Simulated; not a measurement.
# V_F-Pt_Mg (−1) in a 72-atom cell of MgF2 (P4_2/mnm)

Wanted: the geometry of V_F-Pt_Mg at charge −1 in MgF2 (P4_2/mnm), and the states that it brings. We take a cell of 72 host atoms with 1 site emptied and Pt put on another atom's site.

Main program and level: unnamed code; plane-wave PAW DFT, PBEsol; relaxation and single points of a defect supercell at fixed charge in a uniform background.

## 1. Set-up

The cell holds 71 atoms: 23 Mg, 47 F and 1 Pt. Cell: a = 9.279 Å, b = 9.279 Å, c = 9.191 Å, α = 90.0°, β = 90.0°, γ = 90.0°. It derives from MgF2 (space group P4_2/mnm). Nearest the centre at fractional (0.326, 0.674, 0.500): Pt25 at 1.00 Å, F28 at 2.24 Å, F32 at 2.24 Å, F27 at 2.24 Å, F34 at 2.24 Å, Mg61 at 2.75 Å, Mg67 at 2.75 Å, F29 at 2.99 Å. The cell carries charge −1.

As a file:

```xyz
71
Lattice="9.2787 0.0000 0.0000 0.0000 9.2787 0.0000 0.0000 0.0000 9.1909" Properties=species:S:1:pos:R:3 pbc="T T T"
Mg    2.3197    2.3197    1.5318
Mg    0.0000    0.0000    0.0000
F     3.2315    3.2315    0.0000
F     3.7276    0.9118    1.5318
F     1.4079    1.4079    0.0000
F     0.9118    3.7276    1.5318
Mg    2.3197    2.3197    4.5955
Mg    0.0000    0.0000    3.0636
F     3.2315    3.2315    3.0636
F     3.7276    0.9118    4.5955
F     1.4079    1.4079    3.0636
F     0.9118    3.7276    4.5955
Mg    2.3197    2.3197    7.6591
Mg    0.0000    0.0000    6.1273
F     3.2315    3.2315    6.1273
F     3.7276    0.9118    7.6591
F     1.4079    1.4079    6.1273
F     0.9118    3.7276    7.6591
Mg    2.3197    6.9591    1.5318
Mg    0.0000    4.6394    0.0000
F     3.2315    7.8709    0.0000
F     3.7276    5.5512    1.5318
F     1.4079    6.0472    0.0000
F     0.9118    8.3669    1.5318
Pt    2.3197    6.9591    4.5955
Mg    0.0000    4.6394    3.0636
F     3.2315    7.8709    3.0636
F     1.4079    6.0472    3.0636
F     0.9118    8.3669    4.5955
Mg    2.3197    6.9591    7.6591
Mg    0.0000    4.6394    6.1273
F     3.2315    7.8709    6.1273
F     3.7276    5.5512    7.6591
F     1.4079    6.0472    6.1273
F     0.9118    8.3669    7.6591
Mg    6.9591    2.3197    1.5318
Mg    4.6394    0.0000    0.0000
F     7.8709    3.2315    0.0000
F     8.3669    0.9118    1.5318
F     6.0472    1.4079    0.0000
F     5.5512    3.7276    1.5318
Mg    6.9591    2.3197    4.5955
Mg    4.6394    0.0000    3.0636
F     7.8709    3.2315    3.0636
F     8.3669    0.9118    4.5955
F     6.0472    1.4079    3.0636
F     5.5512    3.7276    4.5955
Mg    6.9591    2.3197    7.6591
Mg    4.6394    0.0000    6.1273
F     7.8709    3.2315    6.1273
F     8.3669    0.9118    7.6591
F     6.0472    1.4079    6.1273
F     5.5512    3.7276    7.6591
Mg    6.9591    6.9591    1.5318
Mg    4.6394    4.6394    0.0000
F     7.8709    7.8709    0.0000
F     8.3669    5.5512    1.5318
F     6.0472    6.0472    0.0000
F     5.5512    8.3669    1.5318
Mg    6.9591    6.9591    4.5955
Mg    4.6394    4.6394    3.0636
F     7.8709    7.8709    3.0636
F     8.3669    5.5512    4.5955
F     6.0472    6.0472    3.0636
F     5.5512    8.3669    4.5955
Mg    6.9591    6.9591    7.6591
Mg    4.6394    4.6394    6.1273
F     7.8709    7.8709    6.1273
F     8.3669    5.5512    7.6591
F     6.0472    6.0472    6.1273
F     5.5512    8.3669    7.6591
```

The host's dielectric constants go in as inputs: (2.03, 2.03, 2.06) for the electrons alone, (5.73, 5.73, 4.84) with the ions, from a response run on this crystal (DFPT, PBEsol) at that run's own cell.

The cell's shortest repeat is 9.2 Å.

## 2. Relaxation, PBEsol

Each atom starts 0.05 Å or so off its site in a random direction: a symmetric start keeps its symmetry, and would miss off-centre moves and Jahn–Teller distortions. Forces are taken at one point at (¼, ¼, ¼). The cell holds 1 electron more than the neutral one, with a uniform background that keeps it neutral on the whole.

A first try with fixed occupations did not converge (80 cycles in all, 70 s). This run has a Fermi–Dirac width of 0.01 eV.

File qm1.relax_smeared/input.yaml:

```yaml
crystal:
  lattice:
    - [4.63936861, 0.0, 0.0]
    - [0.0, 4.63936861, 0.0]
    - [0.0, 0.0, 3.06364118]
  atoms:
    - { symbol: Mg, position: [0.5, 0.5, 0.5] }
    - { symbol: Mg, position: [0.0, 0.0, 0.0] }
    - { symbol: F, position: [0.69653738, 0.69653738, 0.0] }
    - { symbol: F, position: [0.80346262, 0.19653738, 0.5] }
    - { symbol: F, position: [0.30346262, 0.30346262, 0.0] }
    - { symbol: F, position: [0.19653738, 0.80346262, 0.5] }
  supercell: [2, 2, 3]
  defects: [{ vacancy: 27 }, { substitution: { at: 24, symbol: Pt } }]
total_charge: -1
basis:
  ecutwfc: 420
  xc_grid: 2
hamiltonian:
  xc: pbesol
  pseudopotentials: { kind: paw, paw: { folder: soft_1 }, xc_functional: pbe }
kpoints:
  mp_grid: { grid: [1, 1, 1], shift: [0.25, 0.25, 0.25] }
scf:
  occupations: { method: fermi_dirac, width: 0.01 }
  max_iter: 80
output:
  forces: true
  charged_corrections:
    epsilon: [2.03, 2.03, 2.06]
    static_epsilon: [5.73, 5.73, 4.84]
    defect_position: [0.325866, 0.674134, 0.5]
relax:
  f_tol: 0.02
  max_steps: 80
  random_displacement: { amplitude: 0.05, seed: 8473 }
checkpoint:
  write: "../qm1.relax_smeared.run"
  compress: false
  write_wavefunctions: true
  write_every: 100000
```

Command:

```bash
dft run input.yaml --threads 4 --pin off --max-ram 15073MiB --backend cpu --events-out ev --progress --plain --runs-dir out
```

Numbers of over 12 decimals in the logs are rounded to 6 here.

Output:

```text
[... repeated set-up lines and file paths are left out, and long positions are rounded to six places ...]
Engine: dft, aarch64-unknown-linux-gnu
Pseudopotentials: kind: paw
Pseudopotential: Mg, paw, valence charge 10, recommended cutoff 420 eV (normal), soft_1/Mg.paw
Pseudopotential: F, paw, valence charge 7, recommended cutoff 420 eV (normal), soft_1/F.paw
Pseudopotential: Pt, paw, valence charge 18, recommended cutoff 420 eV (normal), soft_1/Pt.paw
Functional definition: PBEsol
  exchange = pbesol_x
  correlation = pbesol_c
Crystal: 71 atoms, lattice volume = 791.292 Å³
Basis set: ecut = 420 eV, 15483 PW (Γ), exchange–correlation on 128×128×128 points (8 copies of the dense FFT grid, shifted against one another)
Bands: 360, of which v1, the nominal top of the filled ones, is band 289 counted from 1 (288 counted from 0)
Symmetry: 1 space group operations
k-points: 1
Non-local potential: Mg, projectors of the file, l = 0: 3, l = 1: 2, l = 2: 1
Non-local potential: F, projectors of the file, l = 0: 2, l = 1: 2, l = 2: 1
Non-local potential: Pt, projectors of the file, l = 0: 3, l = 1: 2, l = 2: 2, l = 3: 1
PAW form: soft (Blöchl's): semilocal exchange-correlation on the pseudo side does not see the compensation charge
PAW frozen core: Mg, regenerated for the run's functional, and the local potential with it (the file was generated under x = pbe(κ = 0.804, μ = 0.219515), c = pbe(β = 0.066725))
PAW frozen core: F, regenerated for the run's functional, and the local potential with it (the file was generated under x = pbe(κ = 0.804, μ = 0.219515), c = pbe(β = 0.066725))
PAW frozen core: Pt, regenerated for the run's functional, and the local potential with it (the file was generated under x = pbe(κ = 0.804, μ = 0.219515), c = pbe(β = 0.066725))
PAW one-centre angular grid: Mg, 110 points (default); XC on 64 Gauss nodes
PAW one-centre angular grid: F, 110 points (default); XC on 64 Gauss nodes
PAW one-centre angular grid: Pt, 590 points (default); XC on 64 Gauss nodes
Initial density: superposition of atomic densities (chi_scale 0.1, normalization cell, long waves kept (reshape's long-wave potential 0.46 eV rms))
Initial wavefunctions: pseudopotential atomic-orbital guess
Functional: x = pbesol(κ = 0.804, μ = 0.123457), c = pbesol(β = 0.046)
SCF iter   1: F=—  HF=-94114.038738 eV  |F-HF|=—  |Δ(HF+E_count)|=         —  Δρ=1.25e-1  dr2=1.04e2  ethr=3.10e-3  ⟨swp⟩=6.0  Hψ=1381  notcnv=0  defer=20
preconditioner: auto → Resta (q_TF=auto, 2.589 Å⁻¹)  ε∞=3.1  [insulator: Δε(μ)=1.378 eV  Ē_g=17.916 eV  σ=0.010 eV  W_gap=1.00  n_scr=250 (ndim 8)  ℏωp=25.9 eV  f_vac=0.007  D(μ)=0.00/eV (n_scr^D=0)  ε∞_Penn≈3.1]
SCF iter   2: F=—  HF=-94086.515713 eV  |F-HF|=—  |Δ(HF+E_count)|=    2.75e1  Δρ=5.03e-2  dr2=2.09e1  ethr=3.10e-3  ⟨swp⟩=3.0  Hψ=716  notcnv=0  defer=67
SCF iter   3: F=—  HF=-94082.609036 eV  |F-HF|=—  |Δ(HF+E_count)|=    3.91e0  Δρ=3.06e-2  dr2=6.35e0  ethr=3.10e-3  ⟨swp⟩=3.0  Hψ=691  notcnv=0  defer=63
SCF iter   4: F=—  HF=-94081.515440 eV  |F-HF|=—  |Δ(HF+E_count)|=    1.09e0  Δρ=2.07e-2  dr2=4.35e0  ethr=1.10e-3  ⟨swp⟩=3.0  Hψ=708  notcnv=0  defer=67
SCF iter   5: F=—  HF=-94081.236589 eV  |F-HF|=—  |Δ(HF+E_count)|=   2.79e-1  Δρ=1.32e-2  dr2=9.12e-1  ethr=7.53e-4  ⟨swp⟩=2.0  Hψ=422  notcnv=0  defer=63
SCF iter   6: F=—  HF=-94081.134816 eV  |F-HF|=—  |Δ(HF+E_count)|=   1.02e-1  Δρ=1.71e-2  dr2=1.19e0  ethr=1.58e-4  ⟨swp⟩=3.0  Hψ=595  notcnv=0  defer=63
SCF iter   7: F=—  HF=-94081.097374 eV  |F-HF|=—  |Δ(HF+E_count)|=   3.74e-2  Δρ=7.27e-3  dr2=3.69e-1  ethr=1.58e-4  ⟨swp⟩=2.0  Hψ=306  notcnv=0  defer=63
SCF iter   8: F=—  HF=-94081.109217 eV  |F-HF|=—  |Δ(HF+E_count)|=   1.18e-2  Δρ=1.22e-2  dr2=1.42e0  ethr=6.38e-5  ⟨swp⟩=2.0  Hψ=302  notcnv=0  defer=63  recentre
SCF iter   9: F=—  HF=-94081.088689 eV  |F-HF|=—  |Δ(HF+E_count)|=   2.05e-2  Δρ=6.67e-3  dr2=3.42e-1  ethr=6.38e-5  ⟨swp⟩=2.0  Hψ=415  notcnv=0  defer=63
SCF iter  10: F=—  HF=-94081.090629 eV  |F-HF|=—  |Δ(HF+E_count)|=   1.94e-3  Δρ=7.59e-3  dr2=5.41e-1  ethr=5.91e-5  ⟨swp⟩=1.0  Hψ=297  notcnv=0  defer=63
SCF iter  11: F=—  HF=-94081.085002 eV  |F-HF|=—  |Δ(HF+E_count)|=   5.63e-3  Δρ=1.34e-3  dr2=1.72e-2  ethr=5.91e-5  ⟨swp⟩=1.0  Hψ=297  notcnv=0  defer=63
SCF iter  12: F=—  HF=-94081.084881 eV  |F-HF|=—  |Δ(HF+E_count)|=   1.22e-4  Δρ=4.49e-4  dr2=1.75e-3  ethr=2.97e-6  ⟨swp⟩=1.0  Hψ=297  notcnv=0  defer=63
SCF iter  13: F=—  HF=-94081.086814 eV  |F-HF|=—  |Δ(HF+E_count)|=   1.93e-3  Δρ=2.47e-4  dr2=3.36e-4  ethr=3.03e-7  ⟨swp⟩=1.0  Hψ=297  notcnv=0  defer=63
SCF iter  14: F=—  HF=-94081.086818 eV  |F-HF|=—  |Δ(HF+E_count)|=   4.02e-6  Δρ=2.71e-4  dr2=4.95e-4  ethr=5.81e-8  ⟨swp⟩=2.0  Hψ=298  notcnv=0  defer=63
SCF iter  15: F=—  HF=-94081.086811 eV  |F-HF|=—  |Δ(HF+E_count)|=   7.65e-6  Δρ=1.24e-4  dr2=1.33e-4  ethr=5.81e-8  ⟨swp⟩=1.0  Hψ=297  notcnv=0  defer=63
SCF iter  16: F=-94081.086807 eV  HF=-94081.086809 eV  |F-HF|=1.77e-6  |Δ(HF+E_count)|=   1.55e-6  Δρ=1.61e-5  dr2=2.00e-6  ethr=1.73e-9  ⟨swp⟩=2.0  Hψ=926  notcnv=0
SCF 1 converged in 16 iterations: F = -94081.086807 eV  dr2 = 2.00e-6
  greatest PAW one-centre occupation: 1.000 electrons in one spin orbital (limit 2), on the Mg atom at site 18 (counted from 0), in its partial waves of l = 0
relax step   1: F+E_penalty+E_count = -94081.08680729 eV  Δ(F+E_penalty+E_count) = +0.000e0 eV  max|allowed force component| = 4.829e0 eV/Å  Δτ_max = 0.0000 Å  (16 SCF iters, dr2 threshold 1.00e-5 eV, accepted)
[... the SCF cycles and remarks between the steps are left out from here to the last step ...]
relax step   2: F+E_penalty+E_count = -94083.65307834 eV  Δ(F+E_penalty+E_count) = -2.566e0 eV  max|allowed force component| = 2.666e0 eV/Å  Δτ_max = 0.1992 Å  (13 SCF iters, dr2 threshold 1.00e-4 eV, accepted)
relax step   3: F+E_penalty+E_count = -94085.23326456 eV  Δ(F+E_penalty+E_count) = -1.580e0 eV  max|allowed force component| = 1.622e0 eV/Å  Δτ_max = 0.1949 Å  (9 SCF iters, dr2 threshold 1.00e-4 eV, accepted)
relax step   4: F+E_penalty+E_count = -94085.96402621 eV  Δ(F+E_penalty+E_count) = -7.308e-1 eV  max|allowed force component| = 8.022e-1 eV/Å  Δτ_max = 0.2000 Å  (7 SCF iters, dr2 threshold 1.00e-4 eV, accepted)
relax step   5: F+E_penalty+E_count = -94086.38826385 eV  Δ(F+E_penalty+E_count) = -4.242e-1 eV  max|allowed force component| = 3.660e-1 eV/Å  Δτ_max = 0.1947 Å  (6 SCF iters, dr2 threshold 1.00e-4 eV, accepted)
relax step   6: F+E_penalty+E_count = -94086.51004536 eV  Δ(F+E_penalty+E_count) = -1.218e-1 eV  max|allowed force component| = 1.361e-1 eV/Å  Δτ_max = 0.2000 Å  (6 SCF iters, dr2 threshold 2.79e-5 eV, accepted)
relax step   7: F+E_penalty+E_count = -94086.53206733 eV  Δ(F+E_penalty+E_count) = -2.202e-2 eV  max|allowed force component| = 8.256e-2 eV/Å  Δτ_max = 0.0289 Å  (6 SCF iters, dr2 threshold 2.56e-6 eV, accepted)
relax step   8: F+E_penalty+E_count = -94086.53606605 eV  Δ(F+E_penalty+E_count) = -3.999e-3 eV  max|allowed force component| = 5.612e-2 eV/Å  Δτ_max = 0.0452 Å  (6 SCF iters, dr2 threshold 9.43e-7 eV, accepted)
relax step   9: F+E_penalty+E_count = -94086.53762043 eV  Δ(F+E_penalty+E_count) = -1.554e-3 eV  max|allowed force component| = 1.429e-2 eV/Å  Δτ_max = 0.0121 Å  (6 SCF iters, dr2 threshold 1.16e-6 eV, accepted)
iter 1 solved again at ethr=2.81e-11 eV; its pass at ethr=3.10e-3 eV (dr2=1.63e-7 eV) is discarded
SCF iter   1: F=—  HF=-94086.537686 eV  |F-HF|=—  |Δ(HF+E_count)|=         —  Δρ=4.65e-6  dr2=1.61e-7  ethr=2.81e-11  ⟨swp⟩=1.0  Hψ=999  notcnv=0  defer=67
SCF iter   2: F=-94086.537620 eV  HF=-94086.537620 eV  |F-HF|=3.41e-9  |Δ(HF+E_count)|=   6.51e-5  Δρ=2.60e-6  dr2=5.44e-8  ethr=1.73e-11  ⟨swp⟩=3.0  Hψ=1235  notcnv=0
SCF 10 converged in 2 iterations: F = -94086.537620 eV  dr2 = 5.44e-8
relax step  10: F+E_penalty+E_count = -94086.53762048 eV  Δ(F+E_penalty+E_count) = -4.351e-8 eV  max|allowed force component| = 1.430e-2 eV/Å  Δτ_max = 0.0000 Å  (2 SCF iters, accepted)
NSCF: frozen V_eff on 1 k-points
the band table was solved once a step of the walk had ended and its energy, with any forces and stress, was formed, with the checks that follow a solve (1345 applications of the Hamiltonian). They found nothing against the state; [...]
SCF converged after 2 iterations
Free energy (F): -94086.537620 eV
Harris-Foulkes:  -94086.537620 eV  (|F-HF|=3.41e-9)
Internal energy: -94086.537620 eV  (E = F + TS)
E sigma→0 (E₀):  -94086.537620 eV
Fermi energy:    7.405927 eV
--- Per-component energies (eV) ---
  E_band       = -9821.976090
  E_kinetic    = 11588.365037
  E_local      = -66384.751643  (includes V_loc(G=0)·N_el)
  E_nonlocal   = 8817.595394
  E_hartree    = 23291.214980
  E_xc         = -4441.176639
  E_vxc        = -5708.957321  (∫ρ·V_xc dr)
  E_paw        = -25333.186890  (= ΣΔE_a)
  E_vpaw       = -4716.682763  (= ΣTr[D̂ρ^β])
  E_aug_tail   = 0.030836  (compensation charges beyond the density's cutoff)
  E_ewald      = -41628.264366
  E_core_change = 3.635670  (= ΣΔE_core)
  E_smearing   = -0.000000  (= −TS)
  E_closure    = -0.000000  (closes the sum)
  E_deformation_potential = -12.963184  (in the stress; not in F)
  Σ components = -94086.537620   (vs F -94086.537620, Δ=0.00e0)
--- Forces (eV/Å), atoms counted from 1 ---
  atom   1  Mg    -0.00016875     0.00340533     0.00015347
  atom   2  Mg     0.00056307    -0.00260204     0.00071821
  [... 16 atoms left out ...]
  atom  19  Mg    -0.00202395    -0.00419974    -0.00224552
  [... 5 atoms left out ...]
  atom  25  Pt    -0.00057432    -0.01159624    -0.01429679
  [... 1 atom left out ...]
  atom  27  F     -0.00356375     0.00061528     0.00611867
  atom  28  F      0.00189387     0.00193620     0.00114412
  atom  29  F      0.00239150    -0.00140720    -0.00078608
  [... 2 atoms left out ...]
  atom  32  F     -0.00037611     0.00322472     0.00763202
  atom  33  F      0.00122816    -0.00048260    -0.00026736
  atom  34  F     -0.00604218    -0.00092919    -0.00651339
  [... 26 atoms left out ...]
  atom  61  Mg     0.00156401    -0.00022035    -0.00564463
  [... 5 atoms left out ...]
  atom  67  Mg     0.00168691    -0.00044363     0.00514402
  [... 4 atoms left out ...]
  max |Σ_I F_I| component: 7.03e-5 eV/Å
--- Charged-cell corrections in eV (Makov–Payne, q = -1.000 e, ε = [5.730, 5.730, 4.840]) ---
  F (periodic)     = -94086.537620  (uncorrected; the corrections below are reported, never added to it)
  E_corr1          = +0.406973  (monopole, q²α_M/2ε̄L, of the cell on which ε is isotropic)
  F Makov-Payne    = -94086.130648  (F + E_corr1; no measured alignment; for a localised charge, not one spread in a band: unchecked)
  no potential alignment in this run, which stands beside a crystal: run the host's input off dft write-host-input, and read the two finished runs by dft place-levels (neither reads a slab, a wire or a sheet, whose cell leaves a vacuum)
--- Band table (eV) ---
  k-point 0: bands = ["-90.0143", "-68.3585", "-68.3575", "-68.2515", [... 352 left out ...] "17.8770", "17.9076", "17.9759", "17.9893"]
--- Relaxed structure (10 steps of the walk, 10 accepted, 0 SCFs on fresh bases) ---
  F+E_penalty+E_count = -94086.53762048 eV   max|allowed force component| = 1.430e-2 eV/Å
  atoms:
    - { symbol: Mg, position: [0.252382, 0.252300, 0.166862] }
    - { symbol: Mg, position: [-0.000735, 0.000661, 7.628323273221864e-5] }
    [... 16 atoms left out ...]
    - { symbol: Mg, position: [0.252917, 0.753052, 0.166851] }
    [... 5 atoms left out ...]
    - { symbol: Pt, position: [0.314090, 0.685915, 0.500201] }
    [... 1 atom left out ...]
    - { symbol: F, position: [0.343037, 0.884381, 0.292560] }
    - { symbol: F, position: [0.185679, 0.617436, 0.331895] }
    - { symbol: F, position: [0.092510, 0.907640, 0.500103] }
    [... 2 atoms left out ...]
    - { symbol: F, position: [0.382765, 0.814179, 0.668332] }
    - { symbol: F, position: [0.397450, 0.593843, 0.842119] }
    - { symbol: F, position: [0.115218, 0.657265, 0.707548] }
    [... 26 atoms left out ...]
    - { symbol: Mg, position: [0.491812, 0.514220, 0.335282] }
    [... 5 atoms left out ...]
    - { symbol: Mg, position: [0.485688, 0.508054, 0.664888] }
    [... 4 atoms left out ...]
```

Wall time 2.3 min (4 threads of Arm Neoverse V2, shared host); peak memory 1.8 GiB; 8.5 min of CPU time.

Relaxation path:

```csv
step,energy less that of the first step (eV),largest force component (eV/Å)
1,0.0000,4.8289
2,-2.5663,2.6665
3,-4.1465,1.6219
4,-4.8772,0.8022
5,-5.3015,0.3660
6,-5.4232,0.1361
7,-5.4453,0.0826
8,-5.4493,0.0561
9,-5.4508,0.0143
10,-5.4508,0.0143
```

The atoms that moved most (Å, from the sites as typed, ahead of the random displacement, the mean shift of all atoms taken out):

```csv
atom,dx,dy,dz,length
Pt25,0.592,-0.591,0.001,0.836
F34,-0.342,0.055,0.375,0.511
F27,-0.052,0.339,-0.375,0.508
F32,0.317,-0.313,0.015,0.445
F28,0.312,-0.314,-0.014,0.443
F69,-0.166,-0.112,0.069,0.212
F4,0.110,0.164,-0.069,0.209
Mg61,-0.079,0.136,0.017,0.158
```

The largest force component ends at 0.0143 eV/Å, within the tolerance of 0.02 eV/Å. The energy fell by 5.45 eV, counted from the randomly displaced start.

The atoms nearest to the centre after the run:

```csv
atom,distance (Å)
Pt25,0.155
F28,2.087
F32,2.088
Mg61,2.620
Mg67,2.621
F27,2.732
F34,2.736
F29,3.063
```

(Part 1 of 2 ends here.)

[Logs are printed without paths, hosts, clocks, repeated set-up lines and the standing remarks that a program may print on its own settings, such as how far it seeks lower states.]

[Hosts, paths, dates, database ids (printed as entryN), source tags and the programs' standing remarks are cut or masked in the printed files.]

[A defect's name tells the site on which it was built; relaxed atoms can leave that site.]

[For some hosts the program warned that the k-mesh of the response run may be too coarse for force constants and the static dielectric constant; such warnings are not shown here.]
